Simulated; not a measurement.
# Collinear magnetic orders of BaCuP2O7, part 2 of 2

Aim: find out whether BaCuP2O7 carries moments, and which collinear order costs least.

Plane-wave spin-polarised DFT; first run at PBEsol with U = 6 eV on Cu d; each input names its own settings.

So far, largest site moment (μB): step 2 (start 1: ferro ++) 0.710.

### Step 3. Start 2: antiferro +− (continued)

Level of this step: PBEsol with U = 6 eV on Cu d; plane-wave spin-polarised DFT, collinear, default PAW files, self-consistent single point.

Site moment by atom:

| atom | site moment (μB) |
| --- | --- |
| Ba1 | 0.000 |
| Ba2 | 0.000 |
| Cu3 | 0.709 |
| Cu4 | -0.709 |
| P5 | -0.002 |
| P6 | 0.002 |
| P7 | -0.002 |
| P8 | 0.002 |
| O9 | -0.051 |
| O10 | 0.051 |
| O11 | -0.047 |
| O12 | 0.047 |
| O13 | -0.011 |
| O14 | 0.011 |
| O15 | -0.050 |
| O16 | 0.050 |
| O17 | -0.008 |
| O18 | 0.008 |
| O19 | 0.002 |
| O20 | -0.002 |
| O21 | -0.044 |
| O22 | 0.044 |

The run ends antiferromagnetic, with moments up to 0.709 μB.

### Step 4. Start 3: ferro ++

The density is converged from the given moments; the state reached depends on that start.

The same order again, its shells started from the orbital state of the lowest run.

Contents of input.yaml:

```yaml
crystal:
  lattice:
    - [5.231, 0.0, 0.0]
    - [-0.7149725868, 7.3181570904, 0.0]
    - [-0.1097728327, -1.7235199734, 7.3785847442]
  atoms:
    - { symbol: Ba, position: [0.7977, 0.2241, 0.0736] }
    - { symbol: Ba, position: [0.2023, 0.7759, 0.9264] }
    - { symbol: Cu, position: [0.1848, 0.6418, 0.401], spin: 1.0 }
    - { symbol: Cu, position: [0.8152, 0.3582, 0.599], spin: 1.0 }
    - { symbol: P, position: [0.2883, 0.187, 0.4029] }
    - { symbol: P, position: [0.7117, 0.813, 0.5971] }
    - { symbol: P, position: [0.3046, 0.2673, 0.7849] }
    - { symbol: P, position: [0.6954, 0.7327, 0.2151] }
    - { symbol: O, position: [0.5606, 0.2823, 0.4009] }
    - { symbol: O, position: [0.4394, 0.7177, 0.5991] }
    - { symbol: O, position: [0.0877, 0.3276, 0.4117] }
    - { symbol: O, position: [0.9123, 0.6724, 0.5883] }
    - { symbol: O, position: [0.2258, 0.0198, 0.2527] }
    - { symbol: O, position: [0.7742, 0.9802, 0.7473] }
    - { symbol: O, position: [0.5633, 0.3847, 0.7901] }
    - { symbol: O, position: [0.4367, 0.6153, 0.2099] }
    - { symbol: O, position: [0.2903, 0.1567, 0.9286] }
    - { symbol: O, position: [0.7097, 0.8433, 0.0714] }
    - { symbol: O, position: [0.2692, 0.1206, 0.5921] }
    - { symbol: O, position: [0.7308, 0.8794, 0.4079] }
    - { symbol: O, position: [0.0814, 0.3892, 0.7956] }
    - { symbol: O, position: [0.9186, 0.6108, 0.2044] }
magnetization:
  spin_polarized: true
kpoints:
  mp_grid: { grid: [6, 4, 4] }
hamiltonian:
  xc: pbesol
  hubbard:
    occupation_matrices:
      a2_more:
        matrix:
          - [0.9943, 0.0006, -0.0001, -0.0033, -0.0005]
          - [0.0006, 0.9922, -0.0003, 0.0002, 0.0]
          - [-0.0001, -0.0003, 0.9975, -0.0003, 0.0]
          - [-0.0033, 0.0002, -0.0003, 0.9932, -0.0007]
          - [-0.0005, 0.0, 0.0, -0.0007, 0.9979]
      a2_less:
        matrix:
          - [0.9929, 0.0311, 0.0017, -0.0033, 0.0002]
          - [0.0311, 0.3226, -0.0404, -0.0095, -0.0173]
          - [0.0017, -0.0404, 0.9955, -0.0009, -0.0011]
          - [-0.0033, -0.0095, -0.0009, 0.9928, -0.001]
          - [0.0002, -0.0173, -0.0011, -0.001, 0.9974]
      a3_more:
        matrix:
          - [0.9943, 0.0006, -0.0001, -0.0033, -0.0005]
          - [0.0006, 0.9922, -0.0003, 0.0002, 0.0]
          - [-0.0001, -0.0003, 0.9975, -0.0003, 0.0]
          - [-0.0033, 0.0002, -0.0003, 0.9932, -0.0007]
          - [-0.0005, 0.0, 0.0, -0.0007, 0.9979]
      a3_less:
        matrix:
          - [0.9929, 0.0311, 0.0017, -0.0033, 0.0002]
          - [0.0311, 0.3226, -0.0404, -0.0095, -0.0173]
          - [0.0017, -0.0404, 0.9955, -0.0009, -0.0011]
          - [-0.0033, -0.0095, -0.0009, 0.9928, -0.001]
          - [0.0002, -0.0173, -0.0011, -0.001, 0.9974]
    sites:
      - { site: 2, l: d, u_eff: 6.0, starting_ns: [{ spin: up, occupation_matrix: a2_more }, { spin: down, occupation_matrix: a2_less }] }
      - { site: 3, l: d, u_eff: 6.0, starting_ns: [{ spin: up, occupation_matrix: a3_more }, { spin: down, occupation_matrix: a3_less }] }
scf:
  occupations: { method: fermi_dirac, width: 0.02 }
  lower_state_search: "off"
checkpoint:
  write: ground.run
  compress: false
  write_wavefunctions: false
  write_every: 100000
```

Run with:

```bash
dft run input.yaml --threads 32 --pin off --max-ram 143360MiB --backend cuda --events-out ev --progress --plain --runs-dir out
```

Numbers of over 12 decimals in the logs are rounded to 6 here.

The program printed:

```text
[...]
Crystal: 22 atoms, lattice volume = 282.462 Å³
Basis set: ecut = 420 eV, 5541 PW (Γ)
Bands: 104, of which v1, the nominal top of the filled ones, is band 81 counted from 1 (80 counted from 0)
Symmetry: 2 space group operations
[...]
k-points: 52 of 96
[...]
Free energy (F): -35727.047929 eV
[...]
Internal energy: -35727.047929 eV  (E = F + TS)
E sigma→0 (E₀):  -35727.047929 eV
Fermi energy:    6.868603 eV
[...]
--- Specified on-site occupations, and those of the state reported ---
  electrons in the specified blocks: 18.5526 specified, 18.5533 found
[...]
Occupation matrices written to <dir>
[key lines of the parts left out:]
SCF converged after 17 iterations
Magnetization: 2.0000 μB (82.0000 up, 80.0000 down)
```

Wall time 4.2 s (1 × NVIDIA GB200 with 32 threads of Arm Neoverse V2, shared host); peak memory 1.6 GiB.

Site moment by atom:

| atom | site moment (μB) |
| --- | --- |
| Ba1 | 0.000 |
| Ba2 | 0.000 |
| Cu3 | 0.710 |
| Cu4 | 0.710 |
| P5 | 0.002 |
| P6 | 0.002 |
| P7 | 0.002 |
| P8 | 0.002 |
| O9 | 0.051 |
| O10 | 0.051 |
| O11 | 0.046 |
| O12 | 0.046 |
| O13 | 0.011 |
| O14 | 0.011 |
| O15 | 0.051 |
| O16 | 0.051 |
| O17 | 0.008 |
| O18 | 0.008 |
| O19 | -0.001 |
| O20 | -0.001 |
| O21 | 0.044 |
| O22 | 0.044 |

The run ends ferromagnetic, with moments up to 0.710 μB.

It ends on the same state as the earlier run of this order.

### Step 5. The states side by side

Lowest of the starts tried; no proof of the ground state. Ranking, by row:

| typed order | final state | order kept | energy over the lowest (meV an atom) | energy (meV a magnetic atom) | largest moment (μB) | net moment (μB a cell) | atoms |
| --- | --- | --- | --- | --- | --- | --- | --- |
| antiferro +- | antiferromagnetic | yes | 0 | 0 | 0.709 | 0 | 22 |
| ferro ++ | ferromagnetic | yes | 0.003 | 0.03 | 0.71 | 2 | 22 |

### Step 6. What came out

```
lowest state found                : antiferromagnetic (typed antiferro +−)
largest site moment in that state : 0.709 μB
net moment a cell in that state   : 0 μB
next state                        : ferromagnetic, 0.0301 meV a magnetic atom higher
```

In words: Of the runs that finished, the antiferromagnetic state from the start «antiferro +−» lies lowest, with moments up to 0.709 μB, 0.030 meV a magnetic atom below the next, a ferromagnetic state. The two lowest states lie so close that the mesh, the functional or spin–orbit coupling could swap them. The moments on Cu change by no more than 1 % between the orders, so they keep their size.

**Limits.** Only 2 distinct end states were reached, which is no proof of the ground state: further patterns and wavevectors are not in the ranking. The cell is a database entry; whether it is the phase that this substance takes at low temperature was not checked, so the results belong to this structure alone. The program's own search for lower states was off in the run that this rests on.

[Logs and program files are shortened in this print: banners, set-up blocks, solver, clock and traceback lines can be left out without a mark of their own.]

[Logs are printed without paths, hosts, clocks, repeated set-up lines and the standing remarks that a program may print on its own settings, such as how far it seeks lower states.]

[Hosts, paths, dates, database ids (printed as entryN), source tags and the programs' standing remarks are cut or masked in the printed files.]

[Where a cell is said to come from a database of computed structures, the database is the Materials Project.]
